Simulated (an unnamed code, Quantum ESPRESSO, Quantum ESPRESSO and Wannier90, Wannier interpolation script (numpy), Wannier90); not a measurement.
**LiAg: spin Hall conductivity from Wannier functions**

Aim: the intrinsic spin Hall conductivity of LiAg and its change with filling.

Method: PBE, plane waves, spinors with spin–orbit coupling; Wannier interpolation, in Quantum ESPRESSO and Wannier90.

This is a report of a sequence of runs, with most program output left out.

### Step 1. The structure

It takes space group I4_1/amd (No. 141, tetragonal). The conventional cell has a = 4.656 Å, b = 4.656 Å, c = 6.053 Å, α = 90.00°, β = 90.00°, γ = 90.00°. Li has 4 Li at 2.78 Å and 6 Ag at 2.78 to 3.03 Å nearest. Nearest to Ag lie 4 Ag at 2.78 Å and 6 Li at 2.78 to 3.03 Å. Farther neighbours are not listed.

The cell is taken from the Materials Project. The cell comes from a database of computed structures and need not be a phase that has been made.

### Step 2. Self-consistent run

Without spin–orbit coupling the spin Hall conductivity of a non-magnetic crystal vanishes, so the run uses two-component states. It also sets the energy scale for the windows of the Wannier step.

Contents of scf.in:

```
&control
  calculation = 'scf', prefix = 'w', outdir = './tmp', pseudo_dir = './pseudo'
/
&system
  ibrav = 0, nat = 4, ntyp = 2
  ecutwfc = 74
  occupations = 'smearing', smearing = 'fd', degauss = 0.003675
  nbnd = 75
  noncolin = .true., lspinorb = .true.
/
&electrons
  conv_thr = 1e-09, mixing_beta = 0.2, mixing_mode = 'plain', electron_maxstep = 100
/
CELL_PARAMETERS angstrom
 -2.32813680 2.32813680 3.02660183
 2.32813680 -2.32813680 3.02660183
 2.32813680 2.32813680 -3.02660183
ATOMIC_SPECIES
 Li 1.0 Li.upf
 Ag 1.0 Ag.upf
ATOMIC_POSITIONS crystal
 Li 0.25000000 0.75000000 0.50000000
 Li 0.50000000 0.50000000 0.00000000
 Ag 0.75000000 0.25000000 0.50000000
 Ag 0.00000000 0.00000000 0.00000000
K_POINTS automatic
 5 5 5 0 0 0
```

Started as:

```
OMP_NUM_THREADS=1 mpirun -n 4 pw.x -nk 4 -in scf.in > scf.out
```

Elapsed: 67 s, on 4 MPI ranks of Arm Neoverse V2, shared host.

This step gave:

```yaml
fermi_energy: 9.843 eV
```

The run, held to time reversal, converged; its Fermi energy lies at 9.84 eV on this program's zero.

### Step 3. States along a path

A path that lies mostly off the mesh serves as the test of the interpolation.

Contents of bands.in:

```
&control
  calculation = 'bands', prefix = 'w', outdir = './tmp', pseudo_dir = './pseudo', verbosity = 'low'
/
&system
  ibrav = 0, nat = 4, ntyp = 2
  ecutwfc = 74
  occupations = 'smearing', smearing = 'fd', degauss = 0.003675
  nbnd = 75
  noncolin = .true., lspinorb = .true.
/
&electrons
  conv_thr = 1e-09, mixing_beta = 0.2, mixing_mode = 'plain', electron_maxstep = 100, diago_full_acc = .true.
/
CELL_PARAMETERS angstrom
 -2.32813680 2.32813680 3.02660183
 2.32813680 -2.32813680 3.02660183
 2.32813680 2.32813680 -3.02660183
ATOMIC_SPECIES
 Li 1.0 Li.upf
 Ag 1.0 Ag.upf
ATOMIC_POSITIONS crystal
 Li 0.25000000 0.75000000 0.50000000
 Li 0.50000000 0.50000000 0.00000000
 Ag 0.75000000 0.25000000 0.50000000
 Ag 0.00000000 0.00000000 0.00000000
K_POINTS crystal_b
6
 0.00000000 0.00000000 0.00000000 10
 -0.00000000 0.00000000 0.50000000 10
 0.25000000 0.25000000 0.25000000 10
 -0.00000000 0.50000000 0.00000000 10
 0.00000000 0.00000000 0.00000000 10
 0.50000000 0.50000000 -0.50000000 10
```

Started as:

```
OMP_NUM_THREADS=1 mpirun -n 4 pw.x -nk 4 -in bands.in > bands.out
```

The job ended after 1.7 min (4 MPI ranks; 6.8 min of CPU time).

### Step 4. States on the Wannier mesh

This interface needs every point of a uniform mesh, without symmetry, and many empty states for the outer window.

Contents of nscf.in:

```
&control
  calculation = 'nscf', prefix = 'w', outdir = './tmp', pseudo_dir = './pseudo', verbosity = 'low'
/
&system
  ibrav = 0, nat = 4, ntyp = 2
  ecutwfc = 74
  occupations = 'smearing', smearing = 'fd', degauss = 0.003675
  nbnd = 126
  noncolin = .true., lspinorb = .true.
  nosym = .true., noinv = .true.
/
&electrons
  conv_thr = 1e-09, mixing_beta = 0.2, mixing_mode = 'plain', electron_maxstep = 100, diago_full_acc = .true.
/
CELL_PARAMETERS angstrom
 -2.32813680 2.32813680 3.02660183
 2.32813680 -2.32813680 3.02660183
 2.32813680 2.32813680 -3.02660183
ATOMIC_SPECIES
 Li 1.0 Li.upf
 Ag 1.0 Ag.upf
ATOMIC_POSITIONS crystal
 Li 0.25000000 0.75000000 0.50000000
 Li 0.50000000 0.50000000 0.00000000
 Ag 0.75000000 0.25000000 0.50000000
 Ag 0.00000000 0.00000000 0.00000000
K_POINTS crystal
64
 0.0000000000 0.0000000000 0.0000000000 0.01562500
 0.0000000000 0.0000000000 0.2500000000 0.01562500
 0.0000000000 0.0000000000 0.5000000000 0.01562500
 ... (the rest of the uniform mesh)
```

Started as:

```
OMP_NUM_THREADS=1 mpirun -n 4 pw.x -nk 4 -in nscf.in > nscf.out
```

Elapsed: 4.9 min, on 4 MPI ranks.

### Step 5. The interface to Wannier90

Overlaps between neighbouring points give spreads and the position operator; the spin matrices serve the spin current.

Contents of pw2wan.in:

```
&inputpp
  outdir = './tmp', prefix = 'w', seedname = 'w'
  write_mmn = .true., write_amn = .true., write_spn = .true., spn_formatted = .true.
/
```

Started as:

```
OMP_NUM_THREADS=1 mpirun -n 4 pw2wannier90.x -in pw2wan.in > pw2wannier90.out
```

It took 78 s on 4 MPI ranks; 5.2 min of CPU time.

### Step 6. Wannier90

The subspace is chosen for smoothness across the zone with the frozen states kept; with no localisation steps the functions are the projections of the trial orbitals on that subspace.

Contents of w.win:

```
num_wann = 52
num_bands = 106
exclude_bands = 1-20
dis_win_max = 44.88
dis_froz_max = 11.84
dis_num_iter = 100
dis_conv_tol = 1e-7
dis_mix_ratio = 0.8
num_iter = 0
conv_tol = 1e-6
conv_window = 4
num_print_cycles = 50
guiding_centres = true
spinors = true
spn_formatted = true
write_u_matrices = true
begin projections
f=0.250000,0.750000,0.500000:s;p
f=0.500000,0.500000,0.000000:s;p
f=0.750000,0.250000,0.500000:s;p;d
f=0.000000,0.000000,0.000000:s;p;d
end projections
begin unit_cell_cart
ang
 -2.32813680 2.32813680 3.02660183
 2.32813680 -2.32813680 3.02660183
 2.32813680 2.32813680 -3.02660183
end unit_cell_cart
begin atoms_frac
Li 0.25000000 0.75000000 0.50000000
Li 0.50000000 0.50000000 0.00000000
Ag 0.75000000 0.25000000 0.50000000
Ag 0.00000000 0.00000000 0.00000000
end atoms_frac
mp_grid = 4 4 4
begin kpoints
 0.0000000000 0.0000000000 0.0000000000
 0.0000000000 0.0000000000 0.2500000000
 0.0000000000 0.0000000000 0.5000000000
 ... (the rest of the uniform mesh)
end kpoints
```

Started as:

```
OMP_NUM_THREADS=1 mpirun -n 4 wannier90.x w > wannier90.out
```

Wannier90's subspace iteration was stopped at its cap, which is common practice; the check of the interpolation is the first test of the model.

This step gave:

```yaml
gauge_invariant_spread: 39.10 Å²
diagonal_spread: 0.001976 Å²
off_diagonal_spread: 27.87 Å²
total_spread: 66.97 Å²
```

### Step 7. Check of the interpolation

Before any sum the model is held against the path.

Contents of w.win:

```
(the same file with)
geninterp = true
```

Started as:

```
OMP_NUM_THREADS=1 postw90.x w > geninterp.out
```

Hardware: 1 MPI rank.

Wannier model against the run's bands. The electronic bands at the labelled points (eV, zero at the Fermi level; # counts the bands kept):

| point | #21 | #22 | #23 | #24 | #25 | #26 | #27 | #28 |
| --- | --- | --- | --- | --- | --- | --- | --- | --- |
| Γ | -3.37 | -3.37 | 5.26 | 5.26 | 6.12 | 6.12 | 6.48 | 6.48 |
| halfway | -3.25 | -3.25 | 1.82 | 1.82 | 1.90 | 1.90 | 2.30 | 2.30 |
| X | -1.96 | -1.96 | -1.96 | -1.96 | 0.35 | 0.35 | 0.35 | 0.35 |
| halfway | -1.91 | -1.91 | -1.91 | -1.91 | 0.05 | 0.05 | 0.08 | 0.08 |
| P | -1.82 | -1.82 | -1.81 | -1.81 | -0.19 | -0.19 | -0.13 | -0.13 |
| halfway | -2.50 | -2.50 | -1.96 | -1.96 | 0.82 | 0.82 | 1.76 | 1.76 |
| N | -2.58 | -2.58 | -2.46 | -2.46 | 3.88 | 3.88 | 4.45 | 4.45 |
| halfway | -3.42 | -3.42 | 0.96 | 0.96 | 4.37 | 4.37 | 4.63 | 4.63 |
| Γ | -3.37 | -3.37 | 5.26 | 5.26 | 6.12 | 6.12 | 6.48 | 6.48 |
| halfway | -3.32 | -3.32 | 1.63 | 1.63 | 1.67 | 1.67 | 3.46 | 3.46 |
| M | -1.49 | -1.49 | -1.49 | -1.49 | -0.14 | -0.14 | -0.14 | -0.14 |

The same for DFT:

| point | #21 | #22 | #23 | #24 | #25 | #26 | #27 | #28 |
| --- | --- | --- | --- | --- | --- | --- | --- | --- |
| Γ | -3.37 | -3.37 | 4.81 | 4.81 | 5.08 | 5.08 | 5.12 | 5.12 |
| X | -1.96 | -1.96 | -1.96 | -1.96 | 0.35 | 0.35 | 0.35 | 0.35 |
| P | -1.82 | -1.82 | -1.81 | -1.81 | -0.19 | -0.19 | -0.13 | -0.13 |
| N | -2.58 | -2.58 | -2.46 | -2.46 | 3.18 | 3.18 | 3.84 | 3.84 |
| Γ | -3.37 | -3.37 | 4.81 | 4.81 | 5.08 | 5.08 | 5.12 | 5.12 |
| M | -1.49 | -1.49 | -1.49 | -1.49 | -0.14 | -0.14 | -0.14 | -0.14 |

Read from the output:

```yaml
miss_along_the_path_near_the_fermi_energy_r_m_s: 0.0395 eV
miss_along_the_path_near_the_fermi_energy_largest: 0.1128 eV
```

### Step 8. Interpolation on dense meshes

Now the model is summed over the zone. Several meshes show the convergence; the finer ones use the symmetry of the state to skip equivalent points.

A script takes Wannier90's subspace and gauge as they are, with no iterations of its own, and reads the exact spin matrices. Pairs of states closer than 0.02 eV are damped in the spin and orbital sums (the key broadening serves the optics alone). Meshes are rounded to multiples of the Wannier mesh, and the results are averaged over the point group, which imposes its zeros and equalities. 

Contents of berry.in:

```
seed = w
model = wannier90
reduce_mesh = true
fermi_energy = 9.84336
temperature = 300
threads = 4
electrons = 24
meshes = 16 16 16  32 32 32  52 52 52
outer_window = 3.59 44.88
frozen_window = 3.59 11.84
broadening = 0.2
```

Started as:

```
python berry.py berry.in
```

Elapsed: 40 s, on 4 threads; peak memory 0.69 GiB; 2.4 min of CPU time.

Counting electrons on the dense mesh moves the Fermi energy by +102 meV from the typed one; the mesh and smearing of the self-consistent run and the miss of the model all enter. All sums of the script use the moved value.

The model follows the run's bands within 1.5 eV of the Fermi energy to 40 meV r.m.s. and 113 meV at worst, inside the 50 and 400 meV that were set as limits.

On the meshes from coarse to fine the spin Hall component x:yz at 300 K reads 98, 38 and 51 (hbar/e) S/cm. The last step changes it by about 24 %, so the sum is not converged.

T = 300 K, mesh [52, 52, 52]. Spin Hall conductivity against shift of the Fermi energy, zero at the neutral filling; values in (hbar/e) S/cm:

| shift of the Fermi energy (eV) | z:xy | x:yz | y:zx |
| --- | --- | --- | --- |
| -1.50 | 50.3 | 59.6 | 60.4 |
| -1.40 | 51.9 | 51.3 | 51.6 |
| -1.30 | 53.3 | 50.6 | 50.8 |
| -1.20 | 54.9 | 51.1 | 51.2 |
| -1.10 | 56.7 | 52.1 | 52.2 |
| -1.00 | 58.6 | 53.4 | 53.5 |
| -0.90 | 60.7 | 54.9 | 55.1 |
| -0.80 | 63 | 56.7 | 56.9 |
| -0.65 | 65.8 | 59.4 | 59.6 |
| -0.55 | 66.8 | 61 | 61.2 |
| -0.45 | 62.9 | 59.8 | 60.1 |
| -0.35 | 24.9 | 20 | 21.2 |
| -0.25 | -118 | -97.6 | -91 |
| -0.15 | -88.1 | -38.3 | -28.1 |
| -0.05 | -19.7 | 30.8 | 32 |
| 0.00 | -0.8 | 50.9 | 43.8 |
| 0.05 | 15.8 | 65 | 54.6 |
| 0.15 | 43.6 | 79.8 | 71.3 |
| 0.25 | 66.1 | 94 | 92 |
| 0.35 | 74.4 | 114 | 113 |
| 0.45 | 75.5 | 124 | 126 |
| 0.55 | 79 | 124 | 127 |
| 0.65 | 79.2 | 128 | 135 |
| 0.80 | 84.9 | 132 | 143 |
| 0.90 | 93.5 | 127 | 142 |
| 1.00 | 103 | 136 | 151 |
| 1.10 | 117 | 132 | 153 |
| 1.20 | 133 | 141 | 162 |
| 1.30 | 146 | 138 | 160 |
| 1.40 | 157 | 139 | 159 |
| 1.50 | 164 | 141 | 158 |

### Step 9. Spin Hall conductivity by postw90

postw90 gives one component by its own formula, as a check of size and sign.

Contents of w.win:

```
(the same file with)
berry = true
berry_task = shc
shc_method = qiao
berry_kmesh = 12 12 12
shc_alpha = 3
shc_beta = 1
shc_gamma = 2
kubo_adpt_smr = false
kubo_smr_fixed_en_width = 0.05
fermi_energy_min = 8.8434
fermi_energy_max = 10.8434
fermi_energy_step = 0.1
```

Started as:

```
OMP_NUM_THREADS=1 mpirun -n 4 postw90.x w > shc.out
```

Hardware: 4 MPI ranks.

T = 0 K, mesh [12, 12, 12]. Spin Hall conductivity, y:zx against shift of the Fermi energy, zero at the Fermi energy typed for the model:

| shift of the Fermi energy (eV) | spin Hall conductivity, y:zx ((hbar/e) S/cm) |
| --- | --- |
| -1.000 | 42.4 |
| -0.900 | 48 |
| -0.800 | 47.6 |
| -0.700 | 47.4 |
| -0.600 | 49 |
| -0.500 | 50.5 |
| -0.400 | 49.9 |
| -0.300 | 52.7 |
| -0.200 | -609 |
| -0.100 | -765 |
| 0.000 | 64.6 |
| 0.100 | -558 |
| 0.200 | 9.3 |
| 0.300 | 491 |
| 0.400 | 85.4 |
| 0.500 | 78.6 |
| 0.600 | 98.8 |
| 0.700 | 117 |
| 0.800 | 102 |
| 0.900 | 89.4 |
| 1.000 | 90.5 |

The scan is centred on the Fermi energy typed for the model. At zero temperature and on this coarse mesh it is a rough check: at zero shift it gives 64.6, and the dense sum at 300 K gave 43.8 for this component, at a Fermi energy moved by +102 meV. The two also damp close pairs of states differently (0.05 and 0.02 eV), which matters where spin–orbit splittings are that small.

### Step 10. Outcome

```
spin Hall conductivity x:yz (spin:current,field) at 300 K : 51 (hbar/e) S/cm
Wannier functions                                         : 52, miss along the path 40 meV r.m.s. near the Fermi energy
```

**Reading.** The spin Hall conductivity x:yz is 51 (hbar/e) S/cm (in doubt, see below). In doubt: the spin Hall value (not converged in the mesh). Only the intrinsic part is computed; wherever there are carriers, scattering adds side-jump and skew parts of either sign. The cell comes from a database of computed structures and need not be a phase that has been made.

[Logs and program files are shortened in this print: banners, set-up blocks, solver, clock and traceback lines can be left out without a mark of their own.]

[Logs are printed without paths, hosts, clocks, repeated set-up lines and the standing remarks that a program may print on its own settings, such as how far it seeks lower states.]

[Hosts, paths, dates, database ids (printed as entryN), source tags and the programs' standing remarks are cut or masked in the printed files.]

[Where a cell is said to come from a database of computed structures, the database is the Materials Project.]

[Lattice constants of own cells that a recipe calls measured were typed without a cited source.]

[This study's Quantum ESPRESSO runs used version 7.5.]
